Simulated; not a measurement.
# Ag (Fm-3m, 1 atom in the cell): from the cell to its phonons, part 2 of 2

Aim: the vibrations of Ag (Fm-3m, 1 atom in the cell), their spectra, and whether the structure is stable.

DFT PBEsol, scalar-relativistic, plane waves, PAW.

So far. Step 3 (Relaxing to small forces for the phonons): The forces vanish by symmetry and the pressure is 0.000 GPa, within the tolerances set. The cell now holds 16.65 Å³/atom. The relaxed cell has a = 4.054 Å (conventional setting).

## Step 4: The dispersion

Stability and thermal properties need the whole zone. Linear response on a 4×4×4 q mesh gives force constants as far as a supercell of that size would.

input.yaml

```yaml
crystal:
  lattice:
    - [0.0, 2.0267746636, 2.0267746636]
    - [2.0267746636, 0.0, 2.0267746636]
    - [2.0267746636, 2.0267746636, 0.0]
  atoms:
    - { symbol: Ag, position: [0.0, 0.0, 0.0] }
kpoints:
  mp_grid: { grid: [24, 24, 24] }
hamiltonian:
  xc: pbesol
scf:
  occupations: { method: methfessel_paxton, width: 0.2 }
output:
  eigenvalues: true
phonons:
  method: dfpt
  qmesh: [4, 4, 4]
  temperatures: { t_max: 1000, t_step: 50 }
  qpath:
    path:
      - [[0.0, 0.0, 0.0], [0.5, 0.0, 0.5], [0.625, 0.25, 0.625]]
      - [[0.375, 0.375, 0.75], [0.0, 0.0, 0.0], [0.5, 0.5, 0.5], [0.5, 0.25, 0.75], [0.5, 0.0, 0.5]]
    npoints: 10
```

Launch:

```console
> dft run input.yaml --threads 4 --pin off --max-ram 7168MiB --backend cpu --events-out ev --progress --plain --runs-dir out
```

Numbers of over 12 decimals in the logs are rounded to 6 here.

Output:

```text
[...]
Crystal: 1 atoms, lattice volume = 16.651 Å³
Basis set: ecut = 420 eV, 331 PW (Γ), exchange–correlation on 40×40×40 points (8 copies of the dense FFT grid, shifted against one another)
Bands: 14, of which v1, the nominal top of the filled ones, is band 10 counted from 1 (9 counted from 0)
Symmetry: 48 space group operations
k-points: 413 of 13824
[...]
SCF iter   1: F=—  HF=-7522.254256 eV  |F-HF|=—  |Δ(HF+E_count)|=         —  Δρ=1.01e-2  dr2=1.56e-2  ethr=1.77e-3  ⟨swp⟩=4.1  Hψ=27443  notcnv=0
[...]
SCF iter   7: F=-7522.249473 eV  HF=-7522.249473 eV  |F-HF|=4.55e-12  |Δ(HF+E_count)|=  3.64e-12  S|Δr|=    0.00e0  Δρ=1.90e-8  dr2=2.35e-14  ethr=1.00e-12  ⟨swp⟩=5.9  Hψ=22400  notcnv=0
SCF 1 converged in 7 iterations: F = -7522.249473 eV  dr2 = 2.35e-14
[...]
NSCF: frozen V_eff on 413 k-points
[...]
DFPT response loops at q = (0, 0, 0) (fractional): preconditioner auto → Kerker (q_TF=auto, 2.789 Å⁻¹) (partly filled bands, converged f_vac=0.000); β = 1.00, the filter's whole step (`scf.mixing.beta` (0.50) is not read by the response loops under this deck's `scf.mixing.preconditioner`; to damp them name `kerker` or `kerker_dos`, under which they read `scf.mixing.beta`, and type it under 1.00, their step now; both keys bind the ground state too); Broyden in place of MSR1
[...]
phonons.qmesh, q = [0.0000, 0.2500, -0.5000]: its response loops start from zero, take more passes and end by a threshold: the memory limit or budget leaves too little room for the subspace of the ground state's own states beside the solves, or none could be made (phonons.method)
[...]
SCF converged after 7 iterations
[...]
Free energy (F): -7522.249473 eV
[...]
Internal energy: -7522.249940 eV  (E = F + TS)
E sigma→0 (E₀):  -7522.249590 eV
Entropy (-TS):   0.000468 eV (0.468 meV/atom)
Fermi energy:    17.736014 eV
[...]
--- Band table (eV; the first three rows and the last of 413) ---
  k-point 0: bands = [... 6 lower, 12.8746, 12.8746, 13.9713, 13.9713, 33.5892, 37.3066, 37.3066, 37.3066]
  k-point 1: bands = [... 6 lower, 12.8908, 12.8908, 13.9647, 13.9647, 33.6115, 36.8199, 37.3372, 37.3372]
  k-point 2: bands = [... 6 lower, 12.9358, 12.9358, 13.9486, 13.9486, 33.6185, 35.7584, 37.4215, 37.4215]
  k-point 412: bands = [... 6 lower, 12.5713, 13.9702, 15.0276, 23.7232, 23.7232, 24.8130, 26.0168, 40.4062]
--- Phonons (Γ-DFPT): 1 representative perturbation + reference (Σ response iterations 3) ---
  ASR residual: 9.063e-5 → 0.000e0 eV/Å²; symmetrization residual: 1.607e-11 eV/Å²
  ASR residual per site (eV/Å²): 9.06e-5
  Γ frequencies (cm⁻¹): 0.00 0.00 0.00
--- Phonons (arbitrary-q DFPT): 8 irreducible q on the 4×4×4 mesh ---
  q = [0.0000, 0.0000, 0.0000] (star 1, of the zone-centre solve; hermiticity 1.04e-8, symmetrization 1.77e-7): -0.00 -0.00 -0.00
  q = [0.0000, 0.0000, 0.2500] (star 8, 1 solved perturbation on 7200 of 13824 k-point pairs; hermiticity 4.87e-10, symmetrization 2.44e-10): 54.21 54.21 130.03
[...]
q = [0.0000, 0.2500, 0.2500] (star 6, 2 solved perturbations in 5784 linear systems a pass and spin channel, the states on 3756 of 13824 k-point pairs; hermiticity 2.33e-13, symmetrization 6.04e-13): 82.69 82.69 130.67
[...]
sum rule: each row above includes the acoustic sum rule's correction from the zone centre's row sums; it moved no ω² by more than (0.48 cm⁻¹)²
  mesh force constants: q→R imaginary residual 0.00e0; ASR residual 9.063e-5 → 0.000e0 eV/Å²; symmetrization residual 5.329e-15 eV/Å²
  interpolated dispersion: 62 rows × 3 modes
  density of states and harmonic sums: on the 28×28×28 q-mesh, interpolated from the force constants of a 4×4×4 supercell (no non-analytic term)
  largest difference from the sums on the solved wave vectors: F 1.26e-2 eV, S 1.66e-5 and C_V 4.03e-6 eV/K
  zero-point energy: 0.021440 eV/cell   skipped modes (ω ≤ 0): 3   left out of the sums: 4.56e-5 of the cell's modes: C_V's classical limit lies that fraction below 3 k_B per atom; for a crystal, a wire or a layer, F and S can be off by more, and a phonons.interpolated_qmesh denser along its periods is the remedy for the sampling
```

Elapsed: 5.3 min, on 4 threads of Arm Neoverse V2, shared host; peak memory 4.7 GiB.

This step gave:

- sum-rule residual before enforcement: 9.06e-5 eV/Å²
- lowest frequency on the path: 0 cm⁻¹
- highest frequency on the path or at a solved wavevector: 178.9 cm⁻¹
- mean frequency: 115.3 cm⁻¹
- Debye temperature (second moment): 224 K
- logarithmic mean frequency: 108.9 cm⁻¹
- lowest mode on the q mesh (acoustic modes at Γ apart): 54.21 cm⁻¹
- zero-point energy per atom: 21.44 meV
- heat capacity at 300 K: 24.26 J/(mol atoms K)
- vibrational entropy at 300 K: 41.50 J/(mol atoms K)

Frequencies (cm⁻¹) solved at each irreducible wavevector; negative means imaginary. Frequencies by wavevector, by row:

| q in reciprocal lattice units | star | mode 1 | mode 2 | mode 3 |
| --- | --- | --- | --- | --- |
| 0 0 0 | 1 | 0 | 0 | 0 |
| 0 0 0.25 | 8 | 54.2 | 54.2 | 130 |
| 0 0 -0.5 | 4 | 78.9 | 78.9 | 178.9 |
| 0 0.25 0.25 | 6 | 82.7 | 82.7 | 130.7 |
| 0 0.25 -0.5 | 24 | 99.2 | 116.6 | 165 |
| 0 0.25 -0.25 | 12 | 77.6 | 118.1 | 154.2 |
| 0 -0.5 -0.5 | 3 | 117.8 | 117.8 | 176 |
| 0.25 -0.5 -0.25 | 6 | 113.9 | 146.8 | 146.8 |

Interpolated from a 4×4×4 q mesh. The phonon branches at the labelled points (cm⁻¹):

| point | branch 1 | branch 2 | branch 3 |
| --- | --- | --- | --- |
| Γ | 0 | 0 | 0 |
| halfway | 83 | 83 | 131 |
| X | 118 | 118 | 176 |
| halfway | 114 | 124 | 172 |
| U | 106 | 138 | 160 |
| jump to K | 106 | 138 | 160 |
| halfway | 59 | 92 | 140 |
| Γ | 0 | 0 | 0 |
| halfway | 54 | 54 | 130 |
| L | 79 | 79 | 179 |
| halfway | 94 | 118 | 166 |
| W | 114 | 147 | 147 |
| halfway | 116 | 126 | 168 |
| X | 118 | 118 | 176 |

The phonon branches as a text plot (rows in cm⁻¹):

```
    175 |           ****                        *****          **
    168 |         **    *                      *     **      **
    160 |        *       **                   *        **   *
    153 |                  *****                           *
    145 |       *          *                 *           ***
    138 |                ** *   *                       *
    130 |      *        *                   *          *    **
    123 |              *     **  *                            *
    116 |         ******                              *  ********
    108 |    **  *      ***    *           *         *
    101 |                  *      **                   **
     93 |       *           *   *                   * *
     86 |   *  *                          *        ***
     78 |                    **                *****
     71 |    **                * *  *         *
     63 |                                    *
     56 |  **                   * **     *  *
     48 |                        *
     41 |                           *      *
     34 |  *                      ** *    *
     26 | *                         *   **
     19 | *                          *
     11 |                            *  *
      4 |*                            **
         Γ           X  U|K            Γ         L        W     X
```

Tetrahedra on a 28×28×28 mesh, mean over bins of 2 cm-1. Interpolated from a 4×4×4 q mesh. Phonon density of states against wavenumber; read off at these points:

wavenumber (cm⁻¹), phonon density of states (1/cm⁻¹/cell) and a bar:
```
     10.0     0.0002 
     20.0     0.0009 
     30.0     0.0020 #
     40.0     0.0036 ##
     50.0     0.0059 ####
     60.0     0.0093 ######
     70.0     0.0147 #########
     80.0     0.0283 ##################
     90.0     0.0313 ####################
    100.0     0.0332 #####################
    110.0     0.0344 ######################
    120.0     0.0211 #############
    130.0     0.0189 ############
    140.0     0.0150 #########
    150.0     0.0140 #########
    160.0     0.0425 ###########################
    163.0     0.0471 ##############################
    170.0     0.0217 ##############
```

Second derivatives of the energy by pair, one row for each kind of neighbour of each atom listed. Each entry sums the pair over the periodic images of the supercell that the q mesh stands for, and in a polar crystal it holds the long-range dipole part too. Force constants by pair, by row:

| atom | neighbour | distance (Å) | third of the trace (eV/Å²) | along the pair's line (eV/Å²) |
| --- | --- | --- | --- | --- |
| Ag1 | itself | 0 | 5.782 | – |
| Ag1 | Ag | 2.866 | -0.4565 | -1.625 |
| Ag1 | Ag | 4.054 | -0.006 | -0.0647 |
| Ag1 | Ag | 4.965 | -0.0166 | -0.0491 |
| Ag1 | Ag | 5.733 | 0.0108 | 0.0254 |
| Ag1 | Ag | 6.409 | 0.0044 | 0.0095 |
| Ag1 | Ag | 7.021 | 0.0049 | 0.0049 |

Harmonic thermodynamic functions per atom, from the density of states. Interpolated from a 4×4×4 q mesh. Thermodynamic functions, by row:

| T (K) | F_vib (meV/atom) | S (J/mol-atom/K) | C_V (J/mol-atom/K) |
| --- | --- | --- | --- |
| 0 | 21.44 | 0 | 0 |
| 50 | 20.58 | 5.624 | 11.27 |
| 100 | 14.74 | 16.61 | 19.73 |
| 200 | -11.04 | 31.81 | 23.45 |
| 300 | -49.34 | 41.5 | 24.26 |
| 400 | -96.16 | 48.53 | 24.55 |
| 500 | -149.4 | 54.02 | 24.69 |
| 600 | -207.8 | 58.53 | 24.77 |
| 700 | -270.5 | 62.35 | 24.82 |
| 800 | -336.9 | 65.67 | 24.84 |
| 900 | -406.5 | 68.6 | 24.86 |
| 1000 | -479 | 71.22 | 24.88 |

Harmonic mean-square displacement, third of the trace. Interpolated from a 4×4×4 q mesh. Mean square displacements, by row:

| T (K) | Ag1 U_eq (Å²) |
| --- | --- |
| 0 | 0.00155 |
| 100 | 0.00305 |
| 300 | 0.00821 |
| 600 | 0.01623 |

Symmetry leaves 8 wavevectors to solve. The lowest mode among them, the acoustic zeros apart, lies at q = (0, 0, 0.25) and is real, 54.2 cm⁻¹.

## Step 5: What came out

| Property | Result |
| --- | --- |
| space group after relaxation (within 0.01 Å) | Fm-3m |
| volume per atom | 16.7 Å³ |
| electronic character | no gap on this mesh |
| lowest mode on the q mesh (acoustic modes at Γ apart) | 54.2 cm⁻¹ |
| highest frequency on the path or at a solved wavevector | 179 cm⁻¹ |
| zero-point energy per atom | 21.4 meV |
| heat capacity at 300 K | 24.3 J/(mol atoms K) |
| vibrational entropy at 300 K | 41.5 J/(mol atoms K) |
| Debye temperature (second moment) | 224 K |
| imaginary modes on the 4×4×4 q mesh | none |

What this shows: The structure is a minimum as far as tested: no mode is imaginary at the 8 irreducible wavevectors of the 4×4×4 mesh, and the softest away from the acoustic zeros lies at 54 cm⁻¹. With no gap, or one that is small against the smearing, the frequencies hang on the k mesh and the smearing, most of all near Kohn anomalies. These are harmonic frequencies at zero temperature: anharmonic shifts, linewidths and thermal expansion are left out.

[Logs are printed without paths, hosts, clocks, repeated set-up lines and the standing remarks that a program may print on its own settings, such as how far it seeks lower states.]

[Hosts, paths, dates, database ids (printed as entryN), source tags and the programs' standing remarks are cut or masked in the printed files.]
